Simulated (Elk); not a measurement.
## GdIn: which magnetic order is lowest

Wanted: the moments of GdIn and the energy of each order that was tried.

Main program and level: Elk 11.2.3 (patched build); PBE with U = 6.00 eV on Gd f; all-electron APW+lo, Dirac cores, scalar-relativistic bands.

## 1. The starting structure

It takes space group P4/mmm (No. 123, tetragonal). Conventional cell: a = 3.830 Å, b = 3.830 Å, c = 3.640 Å, α = 90.00°, β = 90.00°, γ = 90.00°. Nearest to Gd lie 8 In at 3.26 Å and 2 Gd at 3.64 Å. Nearest to In lie 8 Gd at 3.26 Å and 2 In at 3.64 Å. Farther neighbours are not listed.

As a file:

```cif
data_structure
_symmetry_space_group_name_H-M 'P 1'
_symmetry_Int_Tables_number 1
_cell_length_a 3.8300
_cell_length_b 3.8300
_cell_length_c 3.6400
_cell_angle_alpha 90.000
_cell_angle_beta 90.000
_cell_angle_gamma 90.000
_cell_volume 53.39
loop_
_atom_site_label
_atom_site_type_symbol
_atom_site_fract_x
_atom_site_fract_y
_atom_site_fract_z
_atom_site_occupancy
Gd1 Gd 0.00000 0.00000 0.00000 1
In2 In 0.50000 0.50000 0.50000 1
```

## 2. Run 1 (ferro +)

The parallel start comes first: it fits the smallest cell, keeps the most symmetry and shows whether parallel moments form. A Hubbard U of customary size acts on the open shell; it was not fitted to this crystal.

The last three numbers of an atom's line are a seed field in its sphere. It points against the wanted moment and shrinks by the factor reducebf each loop.

The input, elk.in:

```
tasks
  0

xctype
  20

rgkmax
  7.0

nempty
  8

swidth
  0.001837

reducebf
  0.6

epsengy
  1e-05

maxscl
  100

lmaxi
  3

lmaxo
  10

lmaxapw
  10

spinpol
  .true.

sppath
  './'

avec
  7.23765105732 0.00000000000 0.00000000000
  0.00000000000 7.23765105732 0.00000000000
  0.00000000000 0.00000000000 6.87860309364

atoms
  2
  'Gd.in'
  1
  0.0000000000 0.0000000000 0.0000000000   0.000000 0.000000 -0.500000
  'In.in'
  1
  0.5000000000 0.5000000000 0.5000000000   0.000000 0.000000 0.000000

ngridk
  8 8 8

dft+u
  1 1
  1 3 0.220496 0.000000
```

On the command line:

```sh
OMP_NUM_THREADS=4 elk
```

Numbers of over 12 decimals in the logs are rounded to 6 here.

Output:

```text
Warning(init1): few empty states an atom for a second variation :    8.000000000
 they are its basis, with spin, DFT+U, afieldc (12 by default), in Hartree-Fock and RDMFT; 30 and more for pressures
Warning(gndstate): core states of species 2 leak from the muffin-tin :   0.1291137836E-03

--- INFO.OUT ---
┌─────────────────────────┐
│ Elk code version 11.2.3 │
└─────────────────────────┘

All units are atomic (Hartree, Bohr, etc.)

┌─────────────────────────────────────────────────┐
│ Ground-state run starting from atomic densities │
└─────────────────────────────────────────────────┘

Lattice vectors :
   7.237651057       0.000000000       0.000000000
   0.000000000       7.237651057       0.000000000
   0.000000000       0.000000000       6.878603094

Reciprocal lattice vectors :
  0.8681249286       0.000000000       0.000000000
   0.000000000      0.8681249286       0.000000000
   0.000000000       0.000000000      0.9134391419

Unit cell volume      :    360.3259437
Brillouin zone volume :   0.6884050893

Muffin-tin inner radius fraction :   0.1000000000E-01

Nuclei treated as point charges

Species : 1 (Gd)
 parameters loaded from : Gd.in
 name : gadolinium
 nuclear charge    :   -64.00000000
 electronic charge :    64.00000000
 atomic mass :    286649.2145
 muffin-tin radius :    2.800000000
 number of radial points in muffin-tin :   1393
 inner part over the whole radius :   0.9992705866E-02
 number on inner part of muffin-tin    :    998
 approximate nuclear radius :   0.9600684756E-04
 number of mesh points to nuclear radius :    511
 atomic positions (lattice), magnetic fields (Cartesian) :
  1 :   0.00000000  0.00000000  0.00000000    0.00000000  0.00000000 -0.50000000

Species : 2 (In)
 parameters loaded from : In.in
 name : indium
 nuclear charge    :   -49.00000000
 electronic charge :    49.00000000
 atomic mass :    209300.4102
 muffin-tin radius :    2.600000000
 number of radial points in muffin-tin :   1193
 inner part over the whole radius :   0.9943151076E-02
 number on inner part of muffin-tin    :    850
 approximate nuclear radius :   0.8768807633E-04
 number of mesh points to nuclear radius :    427
 atomic positions (lattice), magnetic fields (Cartesian) :
  1 :   0.50000000  0.50000000  0.50000000    0.00000000  0.00000000  0.00000000

Total number of atoms per unit cell :    2
Total muffin-tin volume :    165.5744992
 ratio of muffin-tin to unit cell volume :   0.4595131217

Spin treatment :
 spin-polarised
 global magnetic field (Cartesian) :    0.000000000       0.000000000       0.000000000
 collinear magnetisation in z-direction

Number of Bravais lattice symmetries :   16
Number of crystal symmetries         :   16
Crystal has inversion symmetry
Real symmetric eigensolver will be used

k-point grid :      8     8     8
k-point offset :    0.000000000       0.000000000       0.000000000
k-point set is reduced with full crystal symmetry group
Total number of k-points :       75

Muffin-tin radius times maximum |G+k| :    7.000000000
 using average radius
Maximum |G+k| for APW functions       :    2.592592593
Maximum (1/2)|G+k|²                   :    3.360768176
Maximum |G| for potential and density :    12.00000000
Constant for pseudocharge density :    8
 order of it for each species :   15  15
 order of it for pair densities of each species (exact exchange by exxq0 0: 19) :   10   9
Radial integration step length :    1

G-vector grid sizes :     28    28    27
Number of G-vectors :    10523

Maximum angular momentum used for
 APW functions            :   10
 outer part of muffin-tin :   10
 inner part of muffin-tin :    3

Total nuclear charge    :   -113.0000000
Total core charge       :    76.00000000
Total valence charge    :    37.00000000
Total excess charge     :    0.000000000
Total electronic charge :    113.0000000

Effective Wigner radius, rₛ :   0.9130813943

Number of empty states         :     16
Total number of valence states :     70
Total number of core states    :     76

Third-order local-orbitals added for an l without core states : T
Total number of local-orbitals :     51

Exchange-correlation functional :     20     0     0
 Perdew-Burke-Ernzerhof, Phys. Rev. Lett. 77, 3865 (1996)
 gradient requirement :    1
 generalised gradient approximation (GGA)

DFT+U calculation
 fully localised limit (FLL)
 see Phys. Rev. B 52, R5467 (1995)
 species : 1 (Gd), l = 3, U =   0.22049600, J =   0.00000000

Smearing type :    3
 Fermi-Dirac
Smearing width :   0.1837000000E-02
Effective electronic temperature (K) :    580.0787206

Mixing type :    3
 Broyden mixing, J. Phys. A: Math. Gen. 17, L317 (1984)

Kohn-Sham potential initialised from atomic data

┌──────────────────────────────┐
│ Self-consistent loop started │
└──────────────────────────────┘

┌─────────────────┐
│ Loop number : 1 │
└─────────────────┘

Energies :
 Fermi                       :     0.138948
 sum of occupied eigenvalues :     -10496.999763990
 electron kinetic            :      18490.149180467
 core electron kinetic       :      18059.736797378
 Coulomb                     :     -35243.420959599
 Coulomb potential           :     -28417.083152672
 nuclear-nuclear             :     -1648.5345625047
 electron-nuclear            :     -38808.650155277
 Hartree                     :      5213.7637581835
 Madelung                    :     -21034.879383262
 xc potential                :     -569.54300590393
 xc effective B-field        :    -0.545518
 external B-field            :      0.000000
 exchange                    :     -404.75589127632
 correlation                 :     -6.305831
 DFT+U                       :     0.767674
 electron entropic           :    -0.27242781350991E-02
 total energy                :     -17163.568551262
 (external B-field energy excluded from total)

Density of states at Fermi energy :    225.0666935
 (states/Hartree/unit cell)

Estimated indirect band gap :   0.4134109278E-03
 from k-point 32 to k-point 44
Estimated direct band gap   :   0.1116413558E-02
 at k-point 21

Charges :
 core                        :    76.00000000
 valence                     :    37.00000000
 interstitial                :    3.346457454
 muffin-tins (core leakage)
  species : 1 (Gd)
   atom 1                    :    62.38722723     (  0.9867787028E-05)
  species : 2 (In)
   atom 1                    :    47.26631531     (  0.1352769370E-03)
 total in muffin-tins        :    109.6535425
 total calculated charge     :    112.9998547
 total charge                :    113.0000000
 error                       :   0.1453236165E-03

Moments :
 interstitial                :   0.1712257771
 muffin-tins
  species : 1 (Gd)
   atom 1                    :    6.409872281
  species : 2 (In)
   atom 1                    :  -0.3711330616E-02
 total in muffin-tins        :    6.406160950
 total moment                :    6.577386727

┌─────────────────┐
│ Loop number : 2 │
└─────────────────┘

Energies :
 Fermi                       :     0.161159
 sum of occupied eigenvalues :     -10497.445914466
 electron kinetic            :      18478.935020347
 core electron kinetic       :      18060.789355036
 Coulomb                     :     -35232.644998260
 Coulomb potential           :     -28437.669359408
 nuclear-nuclear             :     -1648.5345625047
 electron-nuclear            :     -38766.512445052
 Hartree                     :      5182.4020092974
 Madelung                    :     -21013.810318555
 xc potential                :     -538.12959589615
 xc effective B-field        :    -0.680049
 external B-field            :      0.000000
 exchange                    :     -403.94105498863
 correlation                 :     -6.291080
 DFT+U                       :     0.761543
 electron entropic           :    -0.36218719443106E-03
 total energy                :     -17163.180931739
 (external B-field energy excluded from total)

Density of states at Fermi energy :    32.67020625
 (states/Hartree/unit cell)

Estimated indirect band gap :   0.5613175080E-03
 from k-point 66 to k-point 24
Estimated direct band gap   :   0.2730361726E-02
 at k-point 62

Charges :
 core                        :    76.00000000
 valence                     :    37.00000000
 interstitial                :    3.668927823
 muffin-tins (core leakage)
  species : 1 (Gd)
   atom 1                    :    61.95549338     (  0.9912855560E-05)
  species : 2 (In)
   atom 1                    :    47.37557880     (  0.1351301450E-03)
 total in muffin-tins        :    109.3310722
 total calculated charge     :    112.9998550
 total charge                :    113.0000000
 error                       :   0.1449837527E-03

Moments :
 interstitial                :   0.1386389489
 muffin-tins
  species : 1 (Gd)
   atom 1                    :    7.116790127
  species : 2 (In)
   atom 1                    :  -0.2348183205E-01
 total in muffin-tins        :    7.093308295
 total moment                :    7.231947244

RMS change in Kohn-Sham potential (target) :    2.950409975     (  0.1000000000E-05)
Absolute change in total energy (target)   :   0.3876195231     (  0.1000000000E-04)

[... loops 3 to 24 left out ...]

┌──────────────────┐
│ Loop number : 25 │
└──────────────────┘

Energies :
 Fermi                       :     0.262606
 sum of occupied eigenvalues :     -10489.744827244
 electron kinetic            :      18481.375714125
 core electron kinetic       :      18060.328651175
 Coulomb                     :     -35235.530725790
 Coulomb potential           :     -28434.994619121
 nuclear-nuclear             :     -1648.5345625047
 electron-nuclear            :     -38774.958395368
 Hartree                     :      5187.9622320825
 Madelung                    :     -21018.033416230
 xc potential                :     -535.43291335180
 xc effective B-field        :    -0.693009
 external B-field            :      0.000000
 exchange                    :     -404.13721401503
 correlation                 :     -6.291367
 DFT+U                       :     0.762827
 electron entropic           :    -0.48718562340482E-03
 total energy                :     -17163.821252971
 (external B-field energy excluded from total)

Density of states at Fermi energy :    45.63568886
 (states/Hartree/unit cell)

Estimated indirect band gap :   0.3838330717E-03
 from k-point 40 to k-point 7
Estimated direct band gap   :   0.1207084095E-02
 at k-point 66

Charges :
 core                        :    76.00000000
 valence                     :    37.00000000
 interstitial                :    3.570795007
 muffin-tins (core leakage)
  species : 1 (Gd)
   atom 1                    :    61.98999176     (  0.9563353551E-05)
  species : 2 (In)
   atom 1                    :    47.43921324     (  0.1291137769E-03)
 total in muffin-tins        :    109.4292050
 total calculated charge     :    112.9998613
 total charge                :    113.0000000
 error                       :   0.1386523554E-03

Moments :
 interstitial                :   0.2157878712
 muffin-tins
  species : 1 (Gd)
   atom 1                    :    7.235503881
  species : 2 (In)
   atom 1                    :  -0.3041781230E-01
 total in muffin-tins        :    7.205086069
 total moment                :    7.420873940

RMS change in Kohn-Sham potential (target) :   0.1519536487E-06 (  0.1000000000E-05)
Absolute change in total energy (target)   :   0.1514046744E-05 (  0.1000000000E-04)

Convergence targets achieved

┌──────────────────┐
│ Loop number : 26 │
└──────────────────┘

Energies :
 Fermi                       :     0.262606
 sum of occupied eigenvalues :     -10489.744824348
 electron kinetic            :      18481.375710595
 core electron kinetic       :      18060.328648725
 Coulomb                     :     -35235.530720786
 Coulomb potential           :     -28434.994615645
 nuclear-nuclear             :     -1648.5345625047
 electron-nuclear            :     -38774.958388879
 Hartree                     :      5187.9622305981
 Madelung                    :     -21018.033412963
 xc potential                :     -535.43291015868
 xc effective B-field        :    -0.693009
 external B-field            :      0.000000
 exchange                    :     -404.13721409749
 correlation                 :     -6.291367
 DFT+U                       :     0.762827
 electron entropic           :    -0.48718190916506E-03
 total energy                :     -17163.821251534
 (external B-field energy excluded from total)

Density of states at Fermi energy :    45.63524485
 (states/Hartree/unit cell)

Estimated indirect band gap :   0.3840663876E-03
 from k-point 40 to k-point 7
Estimated direct band gap   :   0.1206815739E-02
 at k-point 66

Charges :
 core                        :    76.00000000
 valence                     :    37.00000000
 interstitial                :    3.570794779
 muffin-tins (core leakage)
  species : 1 (Gd)
   atom 1                    :    61.98999183     (  0.9563352783E-05)
  species : 2 (In)
   atom 1                    :    47.43921339     (  0.1291137836E-03)
 total in muffin-tins        :    109.4292052
 total calculated charge     :    112.9998613
 total charge                :    113.0000000
 error                       :   0.1386523649E-03

Moments :
 interstitial                :   0.2157906888
 muffin-tins
  species : 1 (Gd)
   atom 1                    :    7.235506718
  species : 2 (In)
   atom 1                    :  -0.3041691920E-01
 total in muffin-tins        :    7.205089799
 total moment                :    7.420880488

┌──────────────────────────────┐
│ Self-consistent loop stopped │
└──────────────────────────────┘

Warning : core states of species 2 leak from the muffin-tin :   0.1291137836E-03

Wrote STATE.OUT
```

Wall time 9.8 min (4 threads of Arm Neoverse V1, shared host); peak memory 0.58 GiB.

This step gave:

```
density of states at the Fermi level : 1.677 states/eV/cell
moment between the spheres           : 0.2158 μB
magnetization                        : 7.421 μB
final state                          : ferromagnetic
largest moment                       : 7.236 μB
```

After 26 cycles the largest moment stands at 7.24 μB.

[end of part 1 of 2]

[Logs and program files are shortened in this print: banners, set-up blocks, solver, clock and traceback lines can be left out without a mark of their own.]

[Logs are printed without paths, hosts, clocks, repeated set-up lines and the standing remarks that a program may print on its own settings, such as how far it seeks lower states.]

[Hosts, paths, dates, database ids (printed as entryN), source tags and the programs' standing remarks are cut or masked in the printed files.]

[Where a cell is said to come from a database of computed structures, the database is the Materials Project.]
